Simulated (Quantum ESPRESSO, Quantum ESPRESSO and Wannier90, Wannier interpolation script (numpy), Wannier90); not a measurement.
## Strain and the Hall conductivities of Nb

How sensitive is the Hall response of Nb to the lattice?

Calculated with Quantum ESPRESSO and Wannier90; PBE, plane waves, spinors with spin–orbit coupling; Wannier interpolation.

Report form: the programs' logs are mostly left out.

The database entry behind the starting cell differs from later determinations by our own check (about 0.8 % long, hydrogen-cycled sample), so it need not match the best structure at ambient conditions.

## 1. Set-up

It takes space group Im-3m (No. 229, cubic). The conventional cell has a = 3.328 Å, b = 3.328 Å, c = 3.328 Å, α = 90.00°, β = 90.00°, γ = 90.00°. Nearest to Nb lie 8 Nb at 2.88 Å.

Coordinates:

```cif
data_structure
_symmetry_space_group_name_H-M 'P 1'
_symmetry_Int_Tables_number 1
_cell_length_a 2.8820
_cell_length_b 2.8820
_cell_length_c 2.8820
_cell_angle_alpha 109.471
_cell_angle_beta 109.471
_cell_angle_gamma 109.471
_cell_volume 18.43
loop_
_atom_site_label
_atom_site_type_symbol
_atom_site_fract_x
_atom_site_fract_y
_atom_site_fract_z
_atom_site_occupancy
Nb1 Nb 0.00000 0.00000 0.00000 1
```

The cell is taken from the Crystallography Open Database. 

## 2. Self-consistent run, Quantum ESPRESSO

A spin Hall current needs spin–orbit coupling here, so the states are spinors from the start. The run fixes the density and the energy scale for the windows of the Wannier step.

scf.in reads:

```
&control
  calculation = 'scf', prefix = 'w', outdir = './tmp', pseudo_dir = './pseudo'
/
&system
  ibrav = 0, nat = 1, ntyp = 1
  ecutwfc = 70
  occupations = 'smearing', smearing = 'fd', degauss = 0.003675
  nbnd = 29
  noncolin = .true., lspinorb = .true.
/
&electrons
  conv_thr = 1e-09, mixing_beta = 0.4, mixing_mode = 'plain', electron_maxstep = 100
/
CELL_PARAMETERS angstrom
 -1.66395000 1.66395000 1.66395000
 1.66395000 -1.66395000 1.66395000
 1.66395000 1.66395000 -1.66395000
ATOMIC_SPECIES
 Nb 1.0 Nb.upf
ATOMIC_POSITIONS crystal
 Nb 0.00000000 0.00000000 0.00000000
K_POINTS automatic
 9 9 9 0 0 0
```

Launch:

```bash
> OMP_NUM_THREADS=1 mpirun -n 8 pw.x -nk 8 -in scf.in > scf.out
```

The job ended after 5.8 s (8 MPI ranks of Arm Neoverse V1, shared host).

Numbers from this step:

| Property | Result |
| --- | --- |
| Fermi energy | 17.53 eV |

The run, held to time reversal, converged; its Fermi energy lies at 17.53 eV on this program's zero.

## 3. Non-self-consistent run

This interface needs every point of a uniform mesh, without symmetry, and many empty states for the outer window.

nscf.in reads:

```
&control
  calculation = 'nscf', prefix = 'w', outdir = './tmp', pseudo_dir = './pseudo', verbosity = 'low'
/
&system
  ibrav = 0, nat = 1, ntyp = 1
  ecutwfc = 70
  occupations = 'smearing', smearing = 'fd', degauss = 0.003675
  nbnd = 46
  noncolin = .true., lspinorb = .true.
  nosym = .true., noinv = .true.
/
&electrons
  conv_thr = 1e-09, mixing_beta = 0.4, mixing_mode = 'plain', electron_maxstep = 100, diago_full_acc = .true.
/
CELL_PARAMETERS angstrom
 -1.66395000 1.66395000 1.66395000
 1.66395000 -1.66395000 1.66395000
 1.66395000 1.66395000 -1.66395000
ATOMIC_SPECIES
 Nb 1.0 Nb.upf
ATOMIC_POSITIONS crystal
 Nb 0.00000000 0.00000000 0.00000000
K_POINTS crystal
216
 0.0000000000 0.0000000000 0.0000000000 0.00462963
 0.0000000000 0.0000000000 0.1666666667 0.00462963
 0.0000000000 0.0000000000 0.3333333333 0.00462963
 ... (the rest of the uniform mesh)
```

Launch:

```bash
> OMP_NUM_THREADS=1 mpirun -n 8 pw.x -nk 8 -in nscf.in > nscf.out
```

Elapsed: 40 s, on 8 MPI ranks; 5.3 min of CPU time.

## 4. The interface to Wannier90

Overlaps between neighbouring points give spreads and the position operator; the spin matrices serve the spin current.

pw2wan.in reads:

```
&inputpp
  outdir = './tmp', prefix = 'w', seedname = 'w'
  write_mmn = .true., write_amn = .true., write_spn = .true., spn_formatted = .true.
/
```

Launch:

```bash
> OMP_NUM_THREADS=1 mpirun -n 8 pw2wannier90.x -in pw2wan.in > pw2wannier90.out
```

Run time: 18 s. Hardware: 8 MPI ranks; 2.4 min of CPU time.

## 5. Subspace and localisation

Wannier90 first disentangles the subspace, then fixes the gauge.

w.win reads:

```
num_wann = 18
num_bands = 38
exclude_bands = 1-8
dis_win_max = 55.27
dis_froz_max = 20.53
dis_num_iter = 200
dis_conv_tol = 1e-7
dis_mix_ratio = 0.8
num_iter = 200
conv_tol = 1e-6
conv_window = 4
num_print_cycles = 50
guiding_centres = true
spinors = true
spn_formatted = true
write_u_matrices = true
begin projections
f=0.000000,0.000000,0.000000:s;p;d
end projections
begin unit_cell_cart
ang
 -1.66395000 1.66395000 1.66395000
 1.66395000 -1.66395000 1.66395000
 1.66395000 1.66395000 -1.66395000
end unit_cell_cart
begin atoms_frac
Nb 0.00000000 0.00000000 0.00000000
end atoms_frac
mp_grid = 6 6 6
begin kpoints
 0.0000000000 0.0000000000 0.0000000000
 0.0000000000 0.0000000000 0.1666666667
 0.0000000000 0.0000000000 0.3333333333
 ... (the rest of the uniform mesh)
end kpoints
```

Launch:

```bash
> OMP_NUM_THREADS=1 mpirun -n 8 wannier90.x w > wannier90.out
```

Read from the output:

```yaml
gauge_invariant_spread: 18.29 Å²
diagonal_spread: 0.004406 Å²
off_diagonal_spread: 3.348 Å²
total_spread: 21.64 Å²
```

Interpolated by postw90 (geninterp) along a path through the zone, the model misses the run's bands near the Fermi energy by 15 meV r.m.s. (73 meV at most).

## 6. Interpolation on dense meshes

The spin Berry curvature peaks sharply where spin–orbit coupling splits states near the Fermi energy, so the sum is repeated on finer meshes, and a temperature smooths the occupation step.

A script takes Wannier90's subspace and gauge as they are, with no iterations of its own, and reads the exact spin matrices. Pairs of states closer than 0.02 eV are damped in the spin and orbital sums (the key broadening serves the optics alone). Meshes are rounded to multiples of the Wannier mesh, and the results are averaged over the point group, which imposes its zeros and equalities. 

berry.in reads:

```
seed = w
model = wannier90
reduce_mesh = true
fermi_energy = 17.52648
temperature = 300
threads = 8
electrons = 5
meshes = 42 42 42  90 90 90  132 132 132
outer_window = 11.46 55.27
frozen_window = 11.46 20.53
broadening = 0.05
```

Launch:

```bash
> python berry.py berry.in
```

Elapsed: 18 s, on 8 threads; peak memory 0.33 GiB; 2 min of CPU time.

The model follows the run's bands within 1.5 eV of the Fermi energy to 15 meV r.m.s. and 73 meV at worst, inside the 50 and 400 meV that were set as limits.

On the meshes from coarse to fine the spin Hall component z:xy at 300 K reads -71, -71 and -71 (hbar/e) S/cm. The last step changes it by under 1 %, so at the Fermi energy the sum has settled for this model.

T = 300 K, mesh [132, 132, 132]. The spin Hall conductivity, z:xy = x:yz = y:zx by shift of the Fermi energy, zero at the neutral filling:

shift of the Fermi energy (eV), spin Hall conductivity, z:xy = x:yz = y:zx ((hbar/e) S/cm) and a bar from the least value:
```
    -1.50        456 ##############################
    -1.40        200 ######################
    -1.30         31 #################
    -1.20        -55 ##############
    -1.10       -127 ############
    -1.00       -219 #########
    -0.90       -295 ######
    -0.80       -365 ####
    -0.65       -307 ######
    -0.55       -462 #
    -0.45       -501 
    -0.35       -209 #########
    -0.25       -112 ############
    -0.15        -77 #############
    -0.05        -68 ##############
     0.00        -71 #############
     0.05        -79 #############
     0.15       -124 ############
     0.25       -227 #########
     0.35       -289 #######
     0.45       -343 #####
     0.55       -382 ####
     0.65       -365 ####
     0.80       -333 #####
     0.90       -319 ######
     1.00       -309 ######
     1.10       -300 ######
     1.20       -285 #######
     1.30       -274 #######
     1.40       -266 #######
     1.50       -260 ########
```

## 7. SCF on spinors, Quantum ESPRESSO

The cell is changed (axial strain -0.040, counted from the unstrained cell), and the chain is run anew.

The cell differs from the one that the last finished run ended in (α 109.5 → 107.9°, β 109.5 → 107.9°, γ 109.5 → 112.7°; other edges change by under 0.2 %).

Edit scf.in of step 2 so:

```diff
@@ -14,5 +14,5 @@
 CELL_PARAMETERS angstrom
- -1.66395000 1.66395000 1.66395000
- 1.66395000 -1.66395000 1.66395000
- 1.66395000 1.66395000 -1.66395000
+ -1.69826186 1.69826186 1.59739200
+ 1.69826186 -1.69826186 1.59739200
+ 1.69826186 1.69826186 -1.59739200
 ATOMIC_SPECIES
```

Launch:

```bash
> OMP_NUM_THREADS=1 mpirun -n 8 pw.x -nk 8 -in scf.in > scf.out
```

It took 11 s on 8 MPI ranks; 85 s of CPU time.

This step gave:

| Item | Value |
| --- | --- |
| Fermi energy | 17.58 eV |

The run, held to time reversal, converged; its Fermi energy lies at 17.58 eV on this program's zero.

## 8. Wannier90

Wannier90 is run for this member, with up to 200 localisation steps.

Edit w.win of step 5 so:

```diff
@@ -3,4 +3,4 @@
 exclude_bands = 1-8
-dis_win_max = 55.27
-dis_froz_max = 20.53
+dis_win_max = 55.14
+dis_froz_max = 20.58
 dis_num_iter = 200
@@ -21,5 +21,5 @@
 ang
- -1.66395000 1.66395000 1.66395000
- 1.66395000 -1.66395000 1.66395000
- 1.66395000 1.66395000 -1.66395000
+ -1.69826186 1.69826186 1.59739200
+ 1.69826186 -1.69826186 1.59739200
+ 1.69826186 1.69826186 -1.59739200
 end unit_cell_cart
```

Launch:

```bash
> OMP_NUM_THREADS=1 mpirun -n 8 wannier90.x w > wannier90.out
```

Wannier90's subspace iteration was stopped at its cap, which is common practice; the check of the interpolation is the first test of the model.

Read from the output:

```yaml
gauge_invariant_spread: 18.38 Å²
diagonal_spread: 0.004072 Å²
off_diagonal_spread: 3.487 Å²
total_spread: 21.87 Å²
```

Interpolated by postw90 (geninterp) along a path through the zone, the model misses the run's bands near the Fermi energy by 8.7 meV r.m.s. (36 meV at most).

## 9. Sums over the zone

The same sums are made on Wannier90's model.

berry.in reads:

```
seed = w
model = wannier90
reduce_mesh = true
fermi_energy = 17.58138
temperature = 300
threads = 8
electrons = 5
meshes = 42 42 42  90 90 90  132 132 132
outer_window = 11.46 55.14
frozen_window = 11.46 20.58
broadening = 0.05
```

Launch:

```bash
> python berry.py berry.in
```

Run time: 30 s. Hardware: 8 threads; peak memory 0.33 GiB.

Counting electrons on the dense mesh moves the Fermi energy by -51 meV from the typed one; the mesh and smearing of the self-consistent run and the miss of the model all enter. All sums of the script use the moved value.

The model follows the run's bands within 1.5 eV of the Fermi energy to 8.7 meV r.m.s. and 36 meV at worst, inside the 50 and 400 meV that were set as limits.

On the meshes from coarse to fine the spin Hall component z:xy at 300 K reads -193, -199 and -200 (hbar/e) S/cm. The last step changes it by under 1 %, so at the Fermi energy the sum has settled for this model.

## 10. The other members

The remaining members follow the same steps, on meshes that follow the cell. Their meshes and the values on the three meshes of the zone sum are listed; a run whose values don't stand shows the reason.

| run | SCF mesh | Wannier mesh | finest sum | spin Hall value on the three meshes |
| --- | --- | --- | --- | --- |
| axial strain -0.020 | 9×9×9 | 6×6×6 | 132×132×132 | -148, -145, -144 |
| axial strain +0.020 | 9×9×9 | 6×6×6 | 132×132×132 | 16, 16, 17 |
| axial strain +0.040 | 9×9×9 | 6×6×6 | 132×132×132 | -38, -36, -38 |

## 11. Trends

| run | spin Hall conductivity ((hbar/e) S/cm) | miss along the path near the Fermi energy, r.m.s. (eV) |
| --- | --- | --- |
| unstrained | -71 | 0.0148 |
| axial strain -0.040 | -200 | 0.0087 |
| axial strain -0.020 | -144 | 0.0126 |
| axial strain +0.020 | 17 | 0.0184 |
| axial strain +0.040 | -38 | 0.017 |

The runs together, line z:xy. Spin Hall conductivity, z:xy against shift of the Fermi energy, zero at the neutral filling; values in (hbar/e) S/cm:

| shift of the Fermi energy (eV) | unstrained | axial strain -0.040 | axial strain -0.020 | axial strain +0.020 | axial strain +0.040 |
| --- | --- | --- | --- | --- | --- |
| -1.50 | 456 | 413 | 424 | 504 | 519 |
| -1.40 | 200 | 147 | 174 | 258 | 244 |
| -1.25 | -18.9 | 44.6 | -12.2 | 49.4 | 61 |
| -1.15 | -87.5 | -7.5 | -54.7 | -49.6 | -33.4 |
| -1.00 | -219 | -109 | -161 | -224 | -212 |
| -0.90 | -295 | -212 | -266 | -298 | -299 |
| -0.80 | -365 | -315 | -346 | -358 | -353 |
| -0.65 | -307 | -414 | -352 | -260 | -211 |
| -0.55 | -462 | -579 | -613 | -283 | -161 |
| -0.40 | -318 | -271 | -312 | -400 | -530 |
| -0.30 | -149 | -230 | -178 | -141 | -219 |
| -0.20 | -90.2 | -174 | -131 | -44.8 | -44.6 |
| -0.05 | -68.4 | -182 | -126 | 14.9 | -21.4 |
| 0.00 | -71 | -200 | -144 | 17.1 | -37.9 |
| 0.05 | -79.3 | -227 | -171 | 8.5 | -67.1 |
| 0.20 | -169 | -377 | -308 | -120 | -240 |
| 0.30 | -273 | -379 | -410 | -222 | -195 |
| 0.40 | -307 | -395 | -417 | -205 | -199 |
| 0.55 | -382 | -563 | -535 | -366 | -346 |
| 0.65 | -365 | -566 | -426 | -357 | -400 |
| 0.80 | -333 | -396 | -349 | -320 | -327 |
| 0.90 | -319 | -348 | -326 | -309 | -311 |
| 1.00 | -309 | -324 | -312 | -301 | -303 |
| 1.15 | -292 | -301 | -293 | -283 | -290 |
| 1.25 | -278 | -281 | -274 | -279 | -296 |
| 1.40 | -266 | -273 | -261 | -277 | -306 |
| 1.50 | -260 | -272 | -257 | -273 | -301 |

The three components z:xy, x:yz and y:zx, in (ħ/e) S/cm:

| run | z:xy | x:yz | y:zx |
| --- | --- | --- | --- |
| unstrained | -71 | -71 | -71 |
| axial strain -0.040 | -200 | -75 | -85 |
| axial strain -0.020 | -144 | -66 | -96 |
| axial strain +0.020 | 17 | -162 | -162 |
| axial strain +0.040 | -38 | -175 | -170 |

## 12. A fit, tried on a run left out

If no state crosses the Fermi energy abruptly, the value should move smoothly with the strain ε, and a parabola σ = c0 + c1 ε + c2 ε² should hold the slope and its change. Runs flagged as in doubt, or whose last mesh step exceeds 10 %, are not used. The run “axial strain +0.020” is left out of the fit.

| ε | computed ((hbar/e) S/cm) | fit | residual |
| --- | --- | --- | --- |
| -0.040 | -200 | -204 | 4 |
| -0.020 | -144 | -132 | -12 |
| 0.000 | -71 | -80 | 9 |
| 0.040 | -38 | -36 | -2 |

Least squares gives c0 = -79.95, c1 = 2100 and c2 = -25340 (hbar/e) S/cm, with an r.m.s. residual of 7.8. At ε = 0.020 the fit gives (-79.95) + (2100) × (0.020) + (-25340) × (0.020)² = -48, and the run left out has 17.

## 13. Results

```yaml
spin_hall_conductivity_z_xy_unstrained: -71 (hbar/e) S/cm
spin_hall_conductivity_z_xy_axial_strain_minus_0p040: -200 (hbar/e) S/cm
spin_hall_conductivity_z_xy_axial_strain_minus_0p020: -144 (hbar/e) S/cm
spin_hall_conductivity_z_xy_axial_strain_plus_0p020: 17 (hbar/e) S/cm
spin_hall_conductivity_z_xy_axial_strain_plus_0p040: -38 (hbar/e) S/cm
```

What this shows: The component that moves most, z:xy, spans -200 to 17 (ħ/e) S/cm over the 5 runs whose values stand. The fit misses the run left out by 65 (hbar/e) S/cm, a large part of the spread of 217, so this law describes the series poorly. All runs share the errors of the recipe, which such a test can't show. Axial strain changes the main axis by the stated share at fixed volume. Only the intrinsic part is computed; wherever there are carriers, scattering adds side-jump and skew parts of either sign.

[Logs and program files are shortened in this print: banners, set-up blocks, solver, clock and traceback lines can be left out without a mark of their own.]

[Logs are printed without paths, hosts, clocks, repeated set-up lines and the standing remarks that a program may print on its own settings, such as how far it seeks lower states.]

[Hosts, paths, dates, database ids (printed as entryN), source tags and the programs' standing remarks are cut or masked in the printed files.]

[Where a cell is said to come from a database of computed structures, the database is the Materials Project.]

[Lattice constants of own cells that a recipe calls measured were typed without a cited source.]

[This study's Quantum ESPRESSO runs used version 7.5.]
